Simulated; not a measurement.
# Angle-resolved view of the (100) face of fcc Ag (6-atom slab), part 3 of 3

How far below the vacuum do the levels of the (100) face of fcc Ag (6-atom slab) lie, and where along the normal do they sit?

From the literature, measured:
- Work function, bare Ag(001) substrate: 4.36 eV (photoemission secondary electron cut-off; sputtered and annealed single crystal in UHV). “Tunable Energy Level Alignment in the Multilayers of Carboxylic Acids on Silver”, 2022, arxiv:2204.02141.
- Work function, clean Ag(100) surface: 4.38 eV (synchrotron photoelectron spectroscopy, secondary electron cut-off; sputtered and annealed single crystal in UHV). “Robust Dipolar Layers between Organic Semiconductors and Silver for Energy-Level Alignment”, 2023, arxiv:2312.08233.
- Work function, clean Ag(100): 4.64 eV (photoelectric measurement; bulk silver surface, earlier work; Literature value quoted for comparison). Quoted in “Spatial inhomogeneity and temporal dynamics of a 2D electron gas in interaction with a 2D adatom gas”, 2016, arxiv:1610.05007.

DFT, PBE, plane-wave PAW, default files, scalar-relativistic (the session's first sound run).

So far, work function, upper face (eV): step 2 (bands by layer, PBE) 4.27; step 3 (with spin–orbit coupling, PBE spin-orbit) 4.28; step 4 (constant-energy maps, PBE) 4.27.

## Step 5: Other settings: basis.xc_grid = 1

This step: DFT, PBE, plane-wave PAW, default files, scalar-relativistic; changed: basis.xc_grid = 1.

Some settings are changed to see whether the read-outs move.

input.yaml reads:

```yaml
crystal:
  lattice:
    - [2.8888847545, 0.0, 0.0]
    - [-2.8888847545, 2.8888847545, 0.0]
    - [0.0, 0.0, 23.21375]
  atoms:
    - { symbol: Ag, position: [1.0, 1.0, 0.7249478479] }
    - { symbol: Ag, position: [1.0, 0.5, 0.6352966912] }
    - { symbol: Ag, position: [1.0, 1.0, 0.543998708] }
    - { symbol: Ag, position: [1.0, 0.5, 0.456001292] }
    - { symbol: Ag, position: [1.0, 1.0, 0.3647033088] }
    - { symbol: Ag, position: [1.0, 0.5, 0.2750521521] }
kpoints:
  mp_grid: { grid: [18, 18, 1] }
scf:
  occupations: { method: fermi_dirac, width: 0.05 }
  n_extra_bands: 8
hamiltonian:
  xc: pbe
  pseudopotentials: { kind: paw }
output:
  forces: true
  write_potential: true
  volumetric_format: []
  dos:
    projected: true
    de: 0.05
    e_range: [-30, 12]
    method: { smearing: { sigma: 0.15, scheme: gaussian } }
basis:
  xc_grid: 1
```

On the command line:

```sh
> dft run input.yaml --threads 8 --pin off --max-ram 20480MiB --backend cpu --events-out ev --progress --plain --runs-dir out
```

Numbers of over 12 decimals in the logs are rounded to 6 here.

The program printed:

```text
[...]
Crystal: 6 atoms, lattice volume = 193.734 Å³
Basis set: ecut = 420 eV, 3769 PW (Γ)
Bands: 65, of which v1, the nominal top of the filled ones, is band 57 counted from 1 (56 counted from 0)
Symmetry: 16 space group operations
[...]
k-points: 55 of 324
[...]
SCF iter   1: F=—  HF=-45542.448568 eV  |F-HF|=—  |Δ(HF+E_count)|=         —  Δρ=1.34e-3  dr2=5.06e-2  ethr=1.77e-3  ⟨swp⟩=6.6  Hψ=13387  notcnv=0  defer=12
[...]
SCF iter   7: F=-45542.449341 eV  HF=-45542.449341 eV  |F-HF|=9.97e-10  |Δ(HF+E_count)|=   1.75e-8  Δρ=2.21e-6  dr2=6.92e-9  ethr=8.77e-11  ⟨swp⟩=15.7  Hψ=26944  notcnv=0
SCF 1 converged in 7 iterations: F = -45542.449341 eV  dr2 = 6.92e-9
[...]
SCF converged after 7 iterations
Free energy (F): -45542.449341 eV
[...]
Internal energy: -45542.434009 eV  (E = F + TS)
E sigma→0 (E₀):  -45542.441675 eV
Entropy (-TS):   -0.015332 eV (-2.555 meV/atom)
Fermi energy:    7.177927 eV
[...]
--- Forces (eV/Å), atoms counted from 1 ---
  atom   1  Ag    -0.00000000     0.00000000    -0.00358231
  atom   2  Ag    -0.00000000     0.00000000     0.01902297
  atom   3  Ag    -0.00000000     0.00000000     0.22633166
  atom   4  Ag     0.00000000     0.00000000    -0.22633166
  atom   5  Ag     0.00000000     0.00000000    -0.01902297
  atom   6  Ag     0.00000000     0.00000000     0.00358231
  max |Σ_I F_I| component: 9.11e-18 eV/Å
--- Band table (eV; the first three rows and the last of 55) ---
  k-point 0: bands = [... 53 lower, 4.1118, 4.2011, 4.2262, 4.3420, 4.3420, 5.7624, 7.5097, 8.4418, ... 4 higher]
  k-point 1: bands = [... 53 lower, 4.1706, 4.2038, 4.2343, 4.3471, 4.3500, 5.8921, 7.6174, 8.5801, ... 4 higher]
  k-point 2: bands = [... 53 lower, 4.1083, 4.1287, 4.2316, 4.3436, 4.6577, 6.2117, 7.9174, 8.9636, ... 4 higher]
  k-point 54: bands = [... 53 lower, 4.7103, 9.3440, 9.3440, 10.4889, 10.4889, 11.9443, 11.9443, 13.7021, ... 4 higher]
```

Run time: 5.6 s. Hardware: 8 threads of Arm Neoverse V2, shared host; peak memory 1.1 GiB.

This run's widths, added to any smearing of the DOS itself: Gaussian 0.35 eV, Lorentzian 0.1 eV plus 0.05 an eV of depth. The intensity by binding energy, zero at the Fermi level; values in % of the maximum within 13 eV:

```tsv
binding energy (eV)	21.2 eV	40.8 eV	1486.7 eV	2984.3 eV	9251.7 eV
-1.0	0.571	0.525	0.614	0.641	0.806
-0.5	0.740	0.678	0.811	0.867	1.26
0.0	1.61	1.37	2.11	2.73	7.51
0.5	2.59	2.19	3.50	4.59	13.0
1.0	3.27	2.84	4.19	5.22	13.2
1.5	4.45	3.92	5.38	6.33	13.5
2.0	7.25	6.63	8.16	8.98	15.0
2.5	21.2	20.0	22.4	23.2	27.7
3.0	79.1	73.8	82.5	83.5	85.1
3.5	99.7	99.8	99.5	99.4	99.4
4.0	94.0	93.1	94.9	95.3	96.3
4.5	84.5	76.9	89.8	91.3	94.1
5.0	70.6	62.3	76.1	77.7	82.0
5.5	56.5	44.7	64.6	67.3	77.1
6.0	28.5	18.6	36.0	38.8	49.5
6.5	8.22	5.65	10.5	11.6	17.7
7.0	3.34	2.57	4.10	4.59	7.76
7.5	1.95	1.57	2.31	2.53	3.89
8.0	1.32	1.09	1.51	1.60	2.08
8.5	0.966	0.810	1.09	1.14	1.40
9.0	0.742	0.629	0.830	0.867	1.03
```

Spectra as before, but with a recipe of its own (widths, and in some runs the light), which changes peak heights and what is resolved: Gaussian 0.35 eV, Lorentzian 0.1 eV plus 0.05 times the binding energy, unpolarised light, analyser at 90°, emission 75° from the normal, Fermi edge at 300 K; some photon energies differ too.

Side by side:

```tsv
quantity	this run	base run	difference
work function, upper face (eV)	4.2743	4.2744	-1.0e-4
work function, lower face (eV)	4.2743	4.2744	-1.0e-4
```

The work function move by 0.00 eV at most against the base run, and the converged energy is the same to the last digits.

## Step 6: Summary of results

| Quantity | Value |
| --- | --- |
| work function | 4.27 eV |
| states held at the top | 0.20 eV at (0,½) (47 % on each face); -2.47 eV at (½,0) (50 % on each face); -2.71 eV at (½,0) (50 % on each face); -2.98 eV at Γ (49 % on each face) |
| Ag 4d centre of the filled part above −10 eV, from the plotted curve, layer 1 | -4.04 eV |
| Ag 4d centre of the filled part above −10 eV, from the plotted curve, layer 3 | -4.34 eV |
| Ag 4d centre of the filled part above −10 eV, from the plotted curve, middle | -4.34 eV |

What this shows: The Fermi level of the (100) face of fcc Ag (6-atom slab) lies 4.27 eV below the vacuum. 4 levels of weight over 0.3 between −3.0 and 1.4 eV at the labelled points keep to the outer layers (over 36 % in the top region, under 6 % in the middle), as surface states do (in so thin a slab a quantum-well level with a node in the middle can look the same); of these the nearest to the zero is at 0.20 eV ((0,½)), an empty state that only inverse or two-photon photoemission would see. At 21.2 eV the valence spectrum has its highest listed peak within 8.75 eV at 3.4 eV (Ag 4d). At 1486.7 eV the valence spectrum has its highest listed peak within 8.75 eV at 3.4 eV (Ag 4d). The shell named is the one with most of the intensity, cross sections included, not always the one with most states there. In the main run, from 1486.7 eV towards hard X-rays the Ag 5s share grows by 10 points, as its cross section falls more slowly with photon energy than those of the shells it gains on. With spin-orbit coupling on, the work function stays within 0.02 eV. Against experiment, the work function is 4.27 eV here and 4.36 eV measured (“Tunable Energy Level Alignment in the Multilayers of Carboxylic Acids on Silver”, 2022, arxiv:2204.02141), 0.09 eV lower in the calculation. Papers on this face give 4.36 to 4.64 eV, so a single measurement carries that much doubt. Small or evenly spaced maxima in the DOS and spectra can be ripples of the k-mesh or the slab's few quantum-well levels. The slab's own atoms span 10.4 Å, so bulk bands appear as a few quantum-well levels, and states of the two faces can mix.

[Logs are printed without paths, hosts, clocks, repeated set-up lines and the standing remarks that a program may print on its own settings, such as how far it seeks lower states.]

[Hosts, paths, dates, database ids (printed as entryN), source tags and the programs' standing remarks are cut or masked in the printed files.]

[Maps of the electrostatic potential energy from the program leave out the sawtooth potential of an applied field or a dipole correction, so their vacuum need not be flat; work functions include it.]
